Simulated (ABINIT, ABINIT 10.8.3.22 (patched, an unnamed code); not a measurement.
# RbBH4 (F-43m): G0W0 on several meshes in ABINIT

Wanted: mesh dependence and cost of G0W0 for RbBH4 (F-43m).

Method: PBEsol and many-body steps on it, plane waves, in ABINIT 10.8.3.22 (patched build).

Most raw output is cut from this account.

### Step 1. Starting point

The structure is cubic, space group F-43m (No. 216). The conventional cell has a = 6.906 Å, b = 6.906 Å, c = 6.906 Å, α = 90.00°, β = 90.00°, γ = 90.00°. Nearest to Rb lie 12 H at 2.92 Å and 6 B at 3.45 Å. B has 4 H at 1.23 Å and 6 Rb at 3.45 Å nearest. Nearest to H lie 1 B at 1.23 Å and 6 H at 2.00 to 2.88 Å and 3 Rb at 2.92 Å. Farther neighbours are not listed.

The cell and positions are those that the Materials Project relaxed with its own functionals (PBE, PBE+U or r2SCAN), kept fixed.

### Step 2. Empty states on the mesh, 2×2×2 mesh, 155 bands

This step: ABINIT 10.8.3.22 (patched build); DFT, PBEsol, plane waves, norm-conserving pseudopotentials.

The sums over transitions need many empty states on a uniform mesh; this step solves for them.

Input file run.abi:

```
acell 3*1.0 Angstrom
rprim 
  -0.000000000000 3.453240220000 3.453240220000
  3.453240220000 -0.000000000000 3.453240220000
  3.453240220000 3.453240220000 -0.000000000000
ntypat 3
znucl 37 5 1
natom 6
typat 1 2 3 3 3 3
xred 
  0.000000000000 0.000000000000 0.000000000000
  0.500000000000 0.500000000000 0.500000000000
  0.602415200000 0.602415200000 0.602415200000
  0.192754400000 0.602415200000 0.602415200000
  0.602415200000 0.602415200000 0.192754400000
  0.602415200000 0.192754400000 0.602415200000
pp_dirpath "pseudos"
pseudos "Rb.upf, B.upf, H.upf"
ecut 34
ngkpt 2 2 2
nshiftk 1
shiftk 0 0 0
kptopt 1
chksymbreak 0
iscf -2
irdden 1
istwfk *1
nband 155
nbdbuf 14
tolwfr 1e-09
nstep 60
prtvol 0
indata_prefix "in"
outdata_prefix "out"
tmpdata_prefix "tmp"
```

Started as:

```sh
abinit run.abi > log
```

Wall time 89 s (1 MPI rank of Arm Neoverse V1, shared host); peak memory 0.12 GiB.

Numbers from this step:

```yaml
gap: 5.909 eV
k_of_the_valence_top: 0, 0, 0
k_of_the_conduction_bottom: 0.5, 0.5, 0
least_direct_gap: 6.018 eV
k_points_computed: 3
lowest_point_of_the_top_converged_band_above_the_valence_top: 74.3886 eV
```

On this mesh the gap is 5.909 eV.

The density comes from a self-consistent run that is not shown.

### Step 3. Screening, 2×2×2 mesh, 62 bands, screening to 114.3 eV

The RPA dielectric matrix is built and inverted for each q.

This step: RPA screening on PBEsol, plane waves, norm-conserving pseudopotentials.

run.abi, as its differences from that of step 2:

```diff
@@ -24,10 +24,11 @@
 chksymbreak 0
-iscf -2
-irdden 1
 istwfk *1
-nband 155
-nbdbuf 14
-tolwfr 1e-09
-nstep 60
-prtvol 0
+occopt 1
+irdwfk 1
+optdriver 3
+nband 62
+ecuteps 4.2
+inclvkb 2
+awtr 1
+symchi 1
 indata_prefix "in"
```

Started as:

```sh
abinit run.abi > log
```

Elapsed: 8.6 s, on 1 MPI rank; peak memory 0.25 GiB.

This step gave:

```yaml
eps_infinity_with_local_fields_on_this_mesh_along_the_program_s_q_direction: 2.330
the_same_without_local_fields: 2.684
plasma_frequency: 16.37 eV
plane_waves_in_the_screening_matrix: 259
```

Local fields lower ε∞ by 13 %. On a Γ-centred mesh this coarse the value itself is usually too large, while a short band sum pulls it down.

### Step 4. 2×2×2

The self-energy is evaluated for the states that the input lists, and the levels follow from it, in one-shot runs by the linearised quasiparticle equation.

This step: G0W0 on PBEsol, plane waves, norm-conserving pseudopotentials.

run.abi, as its differences from that of step 3:

```diff
@@ -27,8 +27,17 @@
 irdwfk 1
-optdriver 3
+optdriver 4
 nband 62
+gwcalctyp 0
+ecutsigx 34
+symsigma 1
+nkptgw 2
+kptgw 
+  0.0000000000 0.0000000000 0.0000000000
+  0.5000000000 0.5000000000 0.0000000000
+bdgw 
+  6 12
+  7 10
 ecuteps 4.2
-inclvkb 2
-awtr 1
-symchi 1
+irdscr 1
+ppmodel 1
 indata_prefix "in"
```

Started as:

```sh
abinit run.abi > log
```

Run time: 11 s. Hardware: 1 MPI rank; peak memory 0.24 GiB.

Numbers from this step:

```yaml
g0w0_gap_on_the_points_computed: 8.617 eV
starting_gap_on_the_mesh: 5.909 eV
k_of_the_valence_top: 0, 0, 0
k_of_the_conduction_bottom: 0.5, 0.5, 0
z_at_the_valence_top: 0.821
z_at_the_conduction_bottom: 0.875
least_direct_g0w0_gap_on_the_computed_points: 8.728 eV
```

The gap on the mesh goes from 5.91 eV to 8.62 eV, a correction of +2.71 eV.

### Step 5. Empty states on the mesh, 4×4×4 mesh, 68 bands

This step: DFT, PBEsol, plane waves, norm-conserving pseudopotentials.

run.abi, as its differences from that of step 4:

```diff
@@ -19,3 +19,3 @@
 ecut 34
-ngkpt 2 2 2
+ngkpt 4 4 4
 nshiftk 1
@@ -24,20 +24,10 @@
 chksymbreak 0
+iscf -2
+irdden 1
 istwfk *1
-occopt 1
-irdwfk 1
-optdriver 4
-nband 62
-gwcalctyp 0
-ecutsigx 34
-symsigma 1
-nkptgw 2
-kptgw 
-  0.0000000000 0.0000000000 0.0000000000
-  0.5000000000 0.5000000000 0.0000000000
-bdgw 
-  6 12
-  7 10
-ecuteps 4.2
-irdscr 1
-ppmodel 1
+nband 68
+nbdbuf 6
+tolwfr 1e-09
+nstep 60
+prtvol 0
 indata_prefix "in"
```

Started as:

```sh
abinit run.abi > log
```

Wall time 75 s (1 MPI rank); peak memory 0.11 GiB.

This step gave:

- gap: 5.909 eV
- k of the valence top: 0, 0, 0
- k of the conduction bottom: 0.5, 0.5, 0
- least direct gap: 6.018 eV
- k points computed: 8
- lowest point of the top converged band, above the valence top: 41.27 eV

On this mesh the gap is 5.909 eV.

### Step 6. Screening, 4×4×4 mesh, 62 bands, screening to 114.3 eV

This step: RPA screening on PBEsol, plane waves, norm-conserving pseudopotentials.

run.abi, as its differences from that of step 5:

```diff
@@ -24,10 +24,11 @@
 chksymbreak 0
-iscf -2
-irdden 1
 istwfk *1
-nband 68
-nbdbuf 6
-tolwfr 1e-09
-nstep 60
-prtvol 0
+occopt 1
+irdwfk 1
+optdriver 3
+nband 62
+ecuteps 4.2
+inclvkb 2
+awtr 1
+symchi 1
 indata_prefix "in"
```

Started as:

```sh
abinit run.abi > log
```

It took 67 s on 1 MPI rank; peak memory 0.5 GiB.

This step gave:

- ε∞ with local fields, on this mesh, along the program's q direction: 2.206
- the same without local fields: 2.548
- plasma frequency: 16.37 eV
- plane waves in the screening matrix: 259

### Step 7. 4×4×4

This step: G0W0 on PBEsol, plane waves, norm-conserving pseudopotentials.

run.abi, as its differences from that of step 6:

```diff
@@ -27,8 +27,17 @@
 irdwfk 1
-optdriver 3
+optdriver 4
 nband 62
+gwcalctyp 0
+ecutsigx 34
+symsigma 1
+nkptgw 2
+kptgw 
+  0.0000000000 0.0000000000 0.0000000000
+  0.5000000000 0.5000000000 0.0000000000
+bdgw 
+  6 12
+  7 10
 ecuteps 4.2
-inclvkb 2
-awtr 1
-symchi 1
+irdscr 1
+ppmodel 1
 indata_prefix "in"
```

Started as:

```sh
abinit run.abi > log
```

It took 28 s on 1 MPI rank; peak memory 0.51 GiB.

This step gave:

* G0W0 gap on the points computed: 8.836 eV
* starting gap on the mesh: 5.909 eV
* k of the valence top: 0, 0, 0
* k of the conduction bottom: 0.5, 0.5, 0
* Z at the valence top: 0.816
* Z at the conduction bottom: 0.874
* least direct G0W0 gap on the computed points: 8.961 eV

Against G0W0 in ABINIT (2×2×2 mesh, 62 bands, screening to 114.3 eV, Godby-Needs plasmon pole), the gap moves by +0.219 eV.

### Step 8. Side by side

Times are wall times on 1 MPI rank of Arm Neoverse V1, shared host, good to a factor of about two. A run's time includes the screening step that it read.

| run | mesh | bands | screening cutoff (eV) | DFT gap (eV) | gap on the mesh (eV) | direct (eV) | ε∞ used | time |
| --- | --- | --- | --- | --- | --- | --- | --- | --- |
| 2×2×2 | 2×2×2 | 62 | 114.3 | 5.909 | 8.617 | 8.728 | 2.33 | 20 s |
| 4×4×4 | 4×4×4 | 62 | 114.3 | 5.909 | 8.836 | 8.961 | 2.21 | 95 s |

### Step 9. What came out

| Property | Result |
| --- | --- |
| 2×2×2 | 8.617 eV |
| 4×4×4 | 8.836 eV |
| known limits | not at the basis limit; no spin-orbit coupling; coarse k mesh |

**Reading.** 4×4×4: +0.219 eV against 2×2×2. Bands and cutoff are finite, so the gap is not at the basis limit. The miss can reach some tenths of an eV and take either sign; the mesh is an error of its own. In the G0W0 runs levels were corrected at 2 k points alone, so a gap called «on the mesh» is the least over those, and an edge elsewhere would be missed. The 2×2×2 mesh is coarse for this cell, which bears on the long-range parts of exchange and screening. The many-body steps are scalar-relativistic: spin-orbit coupling is not in them.

[Paths, hosts, dates, memory and timing lines, banners, echoed tables and standing remarks are left out of the program output.]

[Logs are printed without paths, hosts, clocks, repeated set-up lines and the standing remarks that a program may print on its own settings, such as how far it seeks lower states.]

[Runs of the session that timed out or met a known fault of the program may be left out.]

[Hosts, paths, dates, database ids (printed as entryN), source tags and the programs' standing remarks are cut or masked in the printed files.]

[G0W0 gaps are taken among the corrected bands and points alone; a level outside them can change the order at an edge.]

[Where the unnamed code stands beside ABINIT at settings called matched, ABINIT's density can come from a denser mesh and the files from another edition; pairs whose starting gaps differed by over 0.03 eV were left out, so agreement reads better than it is.]
